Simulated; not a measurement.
# From LDA to G0W0: WO3 (P4/nmm), part 2 of 2

Aim: the quasiparticle gap of WO3 (P4/nmm), starting from LDA.

LDA, then G0W0 on it, plane waves, PAW. Known limits of the many-body steps: finite bands, screening cutoff and k mesh; no spin-orbit coupling in G0W0.

So far. Step 2 (The LDA band structure): Over mesh and path the gap is 0.517 eV, from k = (0.000, 0.000, 0.500) to k = Γ. The least direct gap found is 0.524 eV, at k = Γ.

The database entry behind the starting cell lists a temperature of 1200 K, so it need not match the best structure at ambient conditions.

In doubt: masses and optical values from hybrid runs of this build are listed as unsure (in some of the runs), which bears on the screening that GW takes from such a start.

**3. G0W0 on the 4×4×4 mesh**

G0W0 replaces the xc potential by a self-energy built once from the orbitals of the start. Levels are corrected in the window of bands that the input names, at points of the mesh.

This step: G0W0 on LDA, plane waves, PAW.

input.yaml reads:

```yaml
crystal:
  lattice:
    - [5.3031, 0.0, 0.0]
    - [0.0, 5.3031, 0.0]
    - [0.0, 0.0, 3.9348]
  atoms:
    - { symbol: W, position: [0.5, 0.0, 0.9336] }
    - { symbol: W, position: [0.0, 0.5, 0.0664] }
    - { symbol: O, position: [0.25, 0.75, 0.0] }
    - { symbol: O, position: [0.75, 0.75, 0.0] }
    - { symbol: O, position: [0.75, 0.25, 0.0] }
    - { symbol: O, position: [0.25, 0.25, 0.0] }
    - { symbol: O, position: [0.5, 0.0, 0.494] }
    - { symbol: O, position: [0.0, 0.5, 0.506] }
kpoints:
  mp_grid: { grid: [4, 4, 4] }
hamiltonian:
  xc: lda
scf:
  occupations: { method: fixed }
gw:
  n_empty_bands: 993
  ecut_chi: 250.0
  qp_bands: [v2, c2]
  qp_kpoints: band_edges
  screening: { model: contour_deformation }
```

Launch:

```sh
$ dft run input.yaml --threads 3 --pin off --max-ram 64512MiB --backend cuda --events-out ev --progress --plain --runs-dir out --devices 1 --max-vram 24GiB  # rebuilt from the run's record
```

Numbers of over 12 decimals in the logs are rounded to 6 here.

What it wrote:

```text
GPUs: using 1 of 1 available (devices: 1).
[...]
GPU FFT provider: cuFFT
GPU libraries: cuBLAS 13.8.1, cuFFT 12.4.0, cuSOLVER 12.3.2
Crystal: 8 atoms, lattice volume = 110.658 Å³
Basis set: ecut = 420 eV, 2141 PW (Γ)
Bands: 40, of which v1, the nominal top of the filled ones, is band 32 counted from 1 (31 counted from 0)
Symmetry: 16 space group operations
[...]
k-points: 18 of 64
[...]
GPU buffer pool allocated for 34992 grid points (all kernels)
[...]
SCF iter   1: F=—  HF=-23593.489185 eV  |F-HF|=—  |Δ(HF+E_count)|=         —  Δρ=1.90e-2  dr2=3.90e-1  ethr=1.77e-3  ⟨swp⟩=4.8  Hψ=2593  notcnv=0  defer=98
[...]
SCF iter   8: F=-23593.404395 eV  HF=-23593.404395 eV  |F-HF|=4.51e-8  |Δ(HF+E_count)|=   1.31e-6  Δρ=5.96e-6  dr2=4.17e-8  ethr=1.56e-10  ⟨swp⟩=9.3  Hψ=2854  notcnv=0
SCF 1 converged in 8 iterations: F = -23593.404395 eV  dr2 = 4.17e-8
[...]
NSCF: frozen V_eff on 18 k-points
the band table was solved once the SCF had ended and its energy, with any forces and stress, was formed, with the checks that follow a solve (2672 applications of the Hamiltonian). They found nothing against the state; the energy, forces and stress were not computed again (output.eigenvalues in the input reference)
[...]
G₀W₀ screening: q 1/18
[... further progress lines ...]
SCF converged after 8 iterations
Free energy (F): -23593.404395 eV
[...]
Internal energy: -23593.404395 eV  (E = F + TS)
E sigma→0 (E₀):  -23593.404395 eV
Fermi energy:    5.828319 eV
[...]
--- Band table (eV; the first three rows and the last of 18) ---
  k-point 0: bands = [... 28 lower, 4.5814, 4.6645, 4.6645, 5.8208, 6.3448, 7.3671, 7.3671, 10.7594, ... 4 higher]
  k-point 1: bands = [... 28 lower, 4.6465, 4.8331, 4.8331, 5.8251, 6.3518, 8.5945, 8.5945, 11.0510, ... 4 higher]
  k-point 2: bands = [... 28 lower, 4.6568, 5.4699, 5.4699, 5.8283, 6.3579, 9.7023, 9.7023, 11.2276, ... 4 higher]
  k-point 17: bands = [... 28 lower, 3.9565, 3.9565, 5.4428, 5.4428, 9.7279, 9.7279, 9.8790, 9.8790, ... 4 higher]
--- G₀W₀: contour deformation, 8 samples at zero and on the imaginary axis and 1 off it, 64 q-points, 993 empty bands' worth ---
  eigenvalues of the whole cell's RPA ε∞ on this k-mesh (on a slab, of 1 + 4πα/V) = 4.6449, 9.2249, 9.2249; static W/v taken at q = 0 is 0.140444
  bands read: the sum over 1025 bands ends inside a degenerate multiplet in 10 slots, whose members it reads at an even weight; the widest, k=2: bands 1025 to 1026 (counted from 1) at 1/2 each
  gw.qp_kpoints: band_edges: 11 of 18 stored k-points solved, in 1 pass; an edge of the gap read off the rows below is read off those points alone
    valence top: of the k-points left out ik 10 came nearest to being solved in a further pass, in band 32 (counted from 1, as in the quasiparticle table): it holds the edge there only if its correction is more favourable than any solved in that band by at least 0.652 eV; those differ by 0.084 eV
    conduction bottom: of the k-points left out ik 12 came nearest to being solved in a further pass, in band 33 (counted from 1, as in the quasiparticle table): it holds the edge there only if its correction is more favourable than any solved in that band by at least 1.661 eV; those differ by 0.199 eV
    ik  band        ε_KS         Σx   Σc(E_QP)       V_xc       Z   E_QP_lin       E_QP  E_QP is
     0    31      4.6645   -25.8222     4.1831   -21.2424  0.6861     4.2616     4.2679  root
     0    32      5.8208   -26.3442     4.3285   -21.6371  0.6903     5.4379     5.4422  root
     0    33      6.3448   -15.5032    -4.3209   -20.5007  0.7713     7.0316     7.0213  root
     0    34      7.3671   -15.5329    -4.2426   -20.5665  0.7606     8.1737     8.1580  root
     1    31      4.8331   -25.5409     4.3534   -20.7294  0.6867     4.3676     4.3750  root
     1    32      5.8251   -26.3592     4.3344   -21.6459  0.6903     5.4419     5.4463  root
     1    33      6.3518   -15.4867    -4.3292   -20.4930  0.7712     7.0392     7.0289  root
     1    34      8.5945   -16.5338    -4.4483   -21.7934  0.7401     9.4250     9.4057  root
     2    31      5.4699   -26.2379     4.2717   -21.5132  0.6947     5.0105     5.0169  root
     2    32      5.8283   -26.3729     4.3380   -21.6570  0.6902     5.4462     5.4505  root
     2    33      6.3579   -15.4639    -4.3361   -20.4773  0.7712     7.0455     7.0351  root
     2    34      9.7023   -17.2309    -4.9010   -22.9813  0.7175    10.5784    10.5516  root
     3    31      4.6474   -25.3867     4.3328   -20.6730  0.6759     4.2605     4.2666  root
     3    32      5.5433   -26.0667     4.3497   -21.3324  0.6876     5.1537     5.1586  root
     3    33      7.5556   -16.4889    -4.0835   -21.2247  0.7471     8.2186     8.2078  root
     3    34      7.8807   -15.9378    -4.2751   -20.9954  0.7529     8.6794     8.6632  root
     4    31      4.8597   -25.5771     4.3441   -20.7918  0.6856     4.4116     4.4185  root
     4    32      5.5502   -26.0945     4.3616   -21.3480  0.6875     5.1604     5.1653  root
     4    33      7.5500   -16.4296    -4.1005   -21.1840  0.7475     8.2146     8.2038  root
     4    34      8.8439   -16.2728    -4.6225   -21.7096  0.7389     9.6793     9.6582  root
     5    31      5.3993   -26.1778     4.2884   -21.4355  0.6941     4.9389     4.9455  root
     5    32      5.5511   -26.1026     4.3730   -21.3442  0.6873     5.1608     5.1657  root
     5    33      7.5522   -16.4094    -4.1063   -21.1695  0.7475     8.2167     8.2059  root
     5    34      9.8410   -16.9260    -5.0474   -22.8188  0.7171    10.7132    10.6863  root
     9    31      4.3975   -25.9229     4.4141   -21.0512  0.6888     3.9322     3.9400  root
     9    32      5.1179   -25.4805     4.2951   -20.8027  0.6838     4.7300     4.7353  root
     9    33      7.4495   -15.7152    -4.2040   -20.7067  0.7581     8.2526     8.2370  root
     9    34      8.3814   -17.0081    -4.2780   -21.9585  0.7298     9.0677     9.0538  root
    11    31      5.1599   -25.6410     4.3965   -20.8528  0.6830     4.7628     4.7683  root
    11    32      5.4505   -26.2330     4.2900   -21.4843  0.6946     4.9853     4.9918  root
    11    33      8.3697   -16.8981    -4.2913   -21.8612  0.7304     9.0554     9.0414  root
    11    34      9.7140   -17.2250    -4.9159   -22.9908  0.7175    10.5911    10.5639  root
    14    31      5.3490   -26.1392     4.3121   -21.3655  0.6938     4.8804     4.8873  root
    14    32      5.3490   -26.1392     4.3121   -21.3655  0.6938     4.8804     4.8873  root
    14    33      9.5715   -16.8689    -5.0517   -22.6335  0.7069    10.3038    10.2843  root
    14    34      9.5715   -16.8689    -5.0517   -22.6335  0.7069    10.3038    10.2843  root
    15    31      4.3535   -26.0685     4.3930   -21.2175  0.6897     3.8876     3.8955  root
    15    32      4.3535   -26.0685     4.3930   -21.2175  0.6897     3.8876     3.8955  root
    15    33      7.5159   -15.7079    -4.2622   -20.7682  0.7573     8.3303     8.3139  root
    15    34      7.5159   -15.7079    -4.2622   -20.7682  0.7573     8.3303     8.3139  root
    17    31      5.4428   -26.2231     4.2954   -21.4671  0.6945     4.9755     4.9822  root
    17    32      5.4428   -26.2231     4.2954   -21.4671  0.6945     4.9755     4.9822  root
    17    33      9.7279   -17.1731    -4.9329   -22.9577  0.7174    10.6068    10.5795  root
    17    34      9.7279   -17.1731    -4.9329   -22.9577  0.7174    10.6068    10.5795  root
```

Elapsed: 86 s, on 1 × NVIDIA H100 80GB HBM3 (shared by 3 runs) with 3 threads of AMD EPYC 7R13 (Zen 3), shared host; peak memory 4.7 GiB.

This step gave:

```yaml
bands_summed: 1025
rpa_eps_infinity_on_this_mesh_eigenvalues: 4.645, 9.225, 9.225
plane_waves_in_the_screening_matrix: 979
q_points_in_the_mesh: 64
g0w0_gap_over_the_corrected_points: 1.571 eV
k_of_the_valence_top: 0, 0, -0.5
k_of_the_conduction_bottom: 0, 0, 0
starting_gap_on_the_mesh: 0.5165 eV
z_at_the_valence_top: 0.6902
z_at_the_conduction_bottom: 0.7713
least_direct_g0w0_gap_over_the_corrected_points: 1.579 eV
```

Over 11 of 18 irreducible mesh points the G0W0 gap is 1.571 eV, from k = (0.000, 0.000, -0.500) to k = Γ. The LDA gap of this run on the mesh is 0.516 eV. The two states that bound the G0W0 gap lie that far apart at the start, so the correction of the gap is 1.571 − 0.516 = +1.055 eV. The start of this run differs from the step before in mesh (4×4×6 and 4×4×4).

Labels follow the order of the start: v1 is the top filled band, c1 the lowest empty one; levels that stay degenerate share a row, the window can cut a multiplet, doubted levels are not marked in this list, bands outside the window were not corrected, and the list may be a part of the corrected levels. Levels before and after the correction, in eV, zero at the valence-band top of each column:

```
           conduction bottom  valence top
Kohn-Sham               0.52         0.00
     G0W0               1.57         0.00
```

```csv
,level,occupation,energy (eV)
Kohn-Sham,Γ v2,2,-1.164
Kohn-Sham,Γ v1,2,-0.008
Kohn-Sham,Γ c1,0,0.516
Kohn-Sham,Γ c2,0,1.539
Kohn-Sham,(0 0 -0.5) v2,2,-0.358
Kohn-Sham,(0 0 -0.5) v1,2,0.000
Kohn-Sham,(0 0 -0.5) c1,0,0.530
Kohn-Sham,(0 0 -0.5) c2,0,3.874
G0W0,Γ v2,2,-1.183
G0W0,Γ v1,2,-0.008
G0W0,Γ c1,0,1.571
G0W0,Γ c2,0,2.708
G0W0,(0 0 -0.5) v2,2,-0.434
G0W0,(0 0 -0.5) v1,2,0.000
G0W0,(0 0 -0.5) c1,0,1.585
G0W0,(0 0 -0.5) c2,0,5.101
```

The parts of the quasiparticle energy for the two states that bound the G0W0 gap, in eV on the run's own scale (QP = start + Σx + Σc − Vxc, with Σc at the quasiparticle energy):

| edge | k | band | start | Σx | Σc | Vxc | Z | QP |
| --- | --- | --- | --- | --- | --- | --- | --- | --- |
| valence top | (0.000, 0.000, -0.500) | 32 | 5.828 | −26.373 | 4.338 | −21.657 | 0.690 | 5.450 |
| conduction bottom | Γ | 33 | 6.345 | −15.503 | −4.321 | −20.501 | 0.771 | 7.021 |

**4. Spin-orbit coupling in LDA**

This run has two-component orbitals with spin-orbit coupling.

This step: DFT, LDA with spin-orbit coupling, plane waves, PAW.

input.yaml, the sections that differ from step 3:

```yaml
kpoints:
  mp_grid: { grid: [4, 4, 6] }
  band_path:
    path:
      - [0.0, 0.0, 0.0]
      - [0.0, 0.5, 0.0]
      - [0.5, 0.5, 0.0]
      - [0.0, 0.0, 0.5]
      - [0.0, 0.5, 0.5]
      - [0.5, 0.5, 0.5]
    npoints: 1
scf:
  occupations: { method: fermi_dirac, width: 0.02 }
  n_extra_bands: 12
magnetization:
  noncollinear: true
  spin_orbit: true
output:
  eigenvalues: true
  write_density: true
  write_potential: true
  elf: true
  volumetric_format: npy
# crystal, hamiltonian: as in step 3
# gw: removed
```

What it wrote:

```text
[...]
GPUs: using 1 of 1 available (devices: 1).
[...]
non-collinear run that drives no moment, with spin-orbit: no starting moment large enough to seed its density (crystal.atoms[].spin), no starting occupations that ask for one, no magnetisation constraint and no magnetic field, so the semilocal B_xc is pinned to zero
[...]
GPU FFT provider: cuFFT
GPU libraries: cuBLAS 13.8.1, cuFFT 12.4.0, cuSOLVER 12.3.2
Crystal: 8 atoms, lattice volume = 110.658 Å³
Basis set: ecut = 420 eV, 2141 PW (Γ)
Bands: 76, of which v1, the nominal top of the filled ones, is band 64 counted from 1 (63 counted from 0)
Symmetry: 16 space group operations + 16 with time reversal
[...]
k-points: 24 of 96
Projection manifold: j_resolved (fully-relativistic pseudo-atomic orbitals)
[...]
GPU buffer pool allocated for 34992 grid points (all kernels)
[...]
SCF iter   1: F=—  HF=-23644.144119 eV  |F-HF|=—  |Δ(HF+E_count)|=         —  Δρ=1.15e-1  dr2=1.40e1  dr2_m=0.00e0 (ungated)  ethr=3.10e-3  |M|=0.00e0 ∫|m|=0.00e0 μB  |m|>n=0.0e0 m-floor=0.0e0 τ_xc=0.0e0  β_m=0.30  ⟨swp⟩=6.3  Hψ=4302  notcnv=0
[...]
spin=Noncollinear: Resta preconditioning applied to the charge; magnetization (m_x, m_y, m_z) channels mix plain (no charge-response kernel on spin).
SCF iter   2: F=—  HF=-23641.169233 eV  |F-HF|=—  |Δ(HF+E_count)|=    2.97e0  Δρ=4.63e-2  dr2=1.80e0  dr2_m=0.00e0 (ungated)  ethr=3.10e-3  |M|=0.00e0 ∫|m|=0.00e0 μB  |m|>n=0.0e0 m-floor=0.0e0 τ_xc=0.0e0  β_m=0.37  ⟨swp⟩=2.2  Hψ=1703  notcnv=0  defer=156
[...]
SCF iter  10: F=-23640.680346 eV  HF=-23640.680346 eV  |F-HF|=3.54e-9  |Δ(HF+E_count)|=   2.07e-7  Δρ=1.40e-6  dr2=2.05e-9  dr2_m=0.00e0 (ungated)  ethr=1.56e-10  |M|=0.00e0 ∫|m|=0.00e0 μB  |m|>n=0.0e0 m-floor=0.0e0 τ_xc=0.0e0  ⟨swp⟩=10.6  Hψ=3109  notcnv=0
SCF 1 converged in 10 iterations: F = -23640.680346 eV  dr2 = 2.05e-9
[...]
SCF converged after 10 iterations
Magnetization: |M| = 0.0000 μB,  M = (+0.0000, +0.0000, +0.0000) μB
Absolute magnetization: 0.0000 μB (∫|m|)
  site 0: m = (+0.0000, +0.0000, +0.0000) μB, |m| = 0.0000 μB  (R = 0.71 Å)
  site 1: m = (+0.0000, +0.0000, +0.0000) μB, |m| = 0.0000 μB  (R = 0.71 Å)
  site 2: m = (+0.0000, +0.0000, +0.0000) μB, |m| = 0.0000 μB  (R = 0.78 Å)
  site 3: m = (+0.0000, +0.0000, +0.0000) μB, |m| = 0.0000 μB  (R = 0.78 Å)
  site 4: m = (+0.0000, +0.0000, +0.0000) μB, |m| = 0.0000 μB  (R = 0.78 Å)
  site 5: m = (+0.0000, +0.0000, +0.0000) μB, |m| = 0.0000 μB  (R = 0.78 Å)
  site 6: m = (+0.0000, +0.0000, +0.0000) μB, |m| = 0.0000 μB  (R = 0.71 Å)
  site 7: m = (+0.0000, +0.0000, +0.0000) μB, |m| = 0.0000 μB  (R = 0.71 Å)
Free energy (F): -23640.680346 eV
[...]
Internal energy: -23640.680346 eV  (E = F + TS)
E sigma→0 (E₀):  -23640.680346 eV
Entropy (-TS):   -0.000000 eV (-0.000 meV/atom)
Fermi energy:    6.073576 eV
[...]
--- Band table (eV; the first three rows and the last of 24) ---
  k-point 0: bands = [... 60 lower, 4.7108, 4.7108, 5.8195, 5.8195, 6.3023, 6.3023, 7.2047, 7.2047, ... 8 higher]
  k-point 1: bands = [... 60 lower, 4.7098, 4.7098, 5.8220, 5.8220, 6.3237, 6.3237, 7.8561, 7.8561, ... 8 higher]
  k-point 2: bands = [... 60 lower, 5.1748, 5.1748, 5.8251, 5.8251, 6.3415, 6.3415, 9.0046, 9.0046, ... 8 higher]
  k-point 23: bands = [... 60 lower, 5.4398, 5.4398, 5.4398, 5.4398, 9.6197, 9.6197, 9.6197, 9.6197, ... 8 higher]
```

Wall time 4.5 s (1 × NVIDIA H100 80GB HBM3 (shared by 3 runs) with 3 threads); peak memory 1.1 GiB; 7.6 s of CPU time.

Numbers from this step:

```
gap                  : 0.4750 eV
valence top at       : Z
conduction bottom at : Γ
least direct gap     : 0.4828 eV
```

Over mesh and listed points the gap is 0.475 eV, from k = (0.000, 0.000, 0.500) to k = Γ. The least direct gap found is 0.483 eV, at k = Γ. LDA+SOC against LDA: 0.475 − 0.517 = −0.042 eV, with the same mesh, set of files (read in its fully relativistic form for the spin-orbit run) and cutoff, and both edges at the same k points. The spin-orbit run sees mesh and listed points alone, so its gap is an upper bound: the coupling can move an edge off these points, and the change over the zone, its sign included where it is small, is not known.

**5. The runs together**

Each gap is the least one over the points named; times are wall times on shared hosts, not benchmarks. A G0W0 time includes the run's own self-consistent start. Runs with listed points see these and the mesh alone, so an edge that moves elsewhere is missed. Rows marked * are further runs, not shown as steps, whose inputs differ from the G0W0 step on the same start in the columns given; solver thresholds can differ too. Symmetry makes (0.000, 0.000, 0.500) and (0.000, 0.000, -0.500) one point.

```
    level   mesh       files, cutoff     bands summed, screening                            points  gap (eV)             valence top  conduction bottom  least direct gap (eV)     time
      LDA  4×4×6  soft_2 PAW, 420 eV                           -                     mesh and path     0.517   (0.000, 0.000, 0.500)                  Γ                  0.524    5.8 s
  LDA+SOC  4×4×6  soft_2 PAW, 420 eV                           -            mesh and listed points     0.475   (0.000, 0.000, 0.500)                  Γ                  0.483    4.5 s
G0W0@LDA*  4×4×4  soft_2 PAW, 420 eV                  195, 75 eV  11 of 18 irreducible mesh points     1.479  (0.000, 0.000, -0.500)                  Γ                  1.488     11 s
G0W0@LDA*  4×4×4  soft_2 PAW, 420 eV                 493, 150 eV  11 of 18 irreducible mesh points     1.499  (0.000, 0.000, -0.500)                  Γ                  1.508     22 s
 G0W0@LDA  4×4×4  soft_2 PAW, 420 eV                1025, 250 eV  11 of 18 irreducible mesh points     1.571  (0.000, 0.000, -0.500)                  Γ                  1.579     86 s
G0W0@LDA*  2×2×4  soft_2 PAW, 420 eV                 493, 150 eV    7 of 9 irreducible mesh points     1.250  (0.000, 0.000, -0.500)                  Γ                  1.259    7.2 s
G0W0@LDA*  4×4×4  soft_2 PAW, 420 eV  1025, 250 eV, plasmon pole  11 of 18 irreducible mesh points     1.490  (0.000, 0.000, -0.500)                  Γ                  1.499  1.8 min
```

**6. Outcome**

| Property | Result |
| --- | --- |
| LDA gap over mesh and path | 0.517 eV, from k = (0.000, 0.000, 0.500) to k = Γ |
| G0W0@LDA gap over 11 of 18 irreducible mesh points | 1.571 eV, from k = (0.000, 0.000, -0.500) to k = Γ |
| LDA+SOC gap over mesh and listed points | 0.475 eV |
| GW settings | 4×4×4 mesh, 993 empty bands, screening to 250 eV |
| known limits | finite bands, screening cutoff and k mesh; no spin-orbit coupling in G0W0 |

**Reading.** Over 11 of 18 irreducible mesh points the G0W0 gap is 1.571 eV, from k = (0.000, 0.000, -0.500) to k = Γ. The LDA gap of this run on the mesh is 0.516 eV. The two states that bound the G0W0 gap lie that far apart at the start, so the correction of the gap is 1.571 − 0.516 = +1.055 eV. The valence state moves by 5.450 − 5.828 = −0.378 eV and the conduction state by 7.021 − 6.345 = +0.676 eV, on the run's own scale; with 195 bands the edge states move by +0.154 and +1.117 eV, so the split between the edges depends on the bands and cutoff. Both edges that LDA shows over mesh and path lie at k points where levels were corrected. Levels at other points were not corrected, so a lower G0W0 gap elsewhere in the zone is not ruled out. From 195 bands and 75 eV to 1025 bands and 250 eV the gap moves by 1.571 − 1.479 = +0.092 eV (rung by rung 1.479, 1.499, 1.571 eV); bands and screening cutoff rise together, so their parts are not told apart. A line in one over the bands through the two highest rungs gives 1.571 + (1.571 − 1.499) × 493 / (1025 − 493) = 1.638 eV, and through the pair below 1.499 + (1.499 − 1.479) × 195 / (493 − 195) = 1.512 eV. The two differ by 0.126 eV, not under the 0.030 eV asked, so the law does not hold well over these rungs and the limit is not known. With the 2×2×4 mesh in place of the 4×4×4 mesh and all else as in the G0W0@LDA row with 493 bands, the gap differs by 1.250 − 1.499 = −0.249 eV, and that of the start by 0.377 − 0.516 = −0.139 eV. With the plasmon pole model in place of the contour deformation model and all else as in the G0W0@LDA row with 1025 bands, the gap differs by 1.490 − 1.571 = −0.081 eV. G0W0 on other starts in this series, not shown as steps and not all at these settings: 1.872 eV on HSE06 (4×4×4, soft_2 PAW, 1025 bands, 250 eV) and 2.092 eV on PBE0 (4×4×4, soft_2 PAW, 1025 bands, 250 eV). LDA+SOC against LDA: 0.475 − 0.517 = −0.042 eV, with the same mesh, set of files (read in its fully relativistic form for the spin-orbit run) and cutoff, and both edges at the same k points. The spin-orbit run sees mesh and listed points alone, so its gap is an upper bound: the coupling can move an edge off these points, and the change over the zone, its sign included where it is small, is not known. What spin-orbit coupling does to the G0W0 levels was not computed, so no sum with the G0W0 gap is formed. The G0W0 runs are scalar-relativistic. G0W0@LDA runs of this series with other atomic data on the same mesh, not shown as steps, give 1.622 eV (hard PAW, 930 eV, 1518 bands, screening to 325 eV); where bands and cutoffs differ too, the part of the files is not isolated.

[Paths, hosts, dates, memory and timing lines, banners, echoed tables and standing remarks are left out of the program output.]

[Logs are printed without paths, hosts, clocks, repeated set-up lines and the standing remarks that a program may print on its own settings, such as how far it seeks lower states.]

[Runs of the session that timed out or met a known fault of the program may be left out.]

[Cells called generated may have been cut or substituted from an entry of the Crystallography Open Database or the Materials Project.]

[Hosts, paths, dates, database ids (printed as entryN), source tags and the programs' standing remarks are cut or masked in the printed files.]

[Where an RPA ε∞ is given, it is that of the G0W0 mesh and is not shown converged in it. Names of k-points follow the symmetry that the program found, which can be lower than the space group named. Band edges on a path are those of the sampled points; other points can move an edge, and change direct to indirect where valleys lie close.]

[Hybrid gaps are those of their k-mesh and are not shown converged in it.]
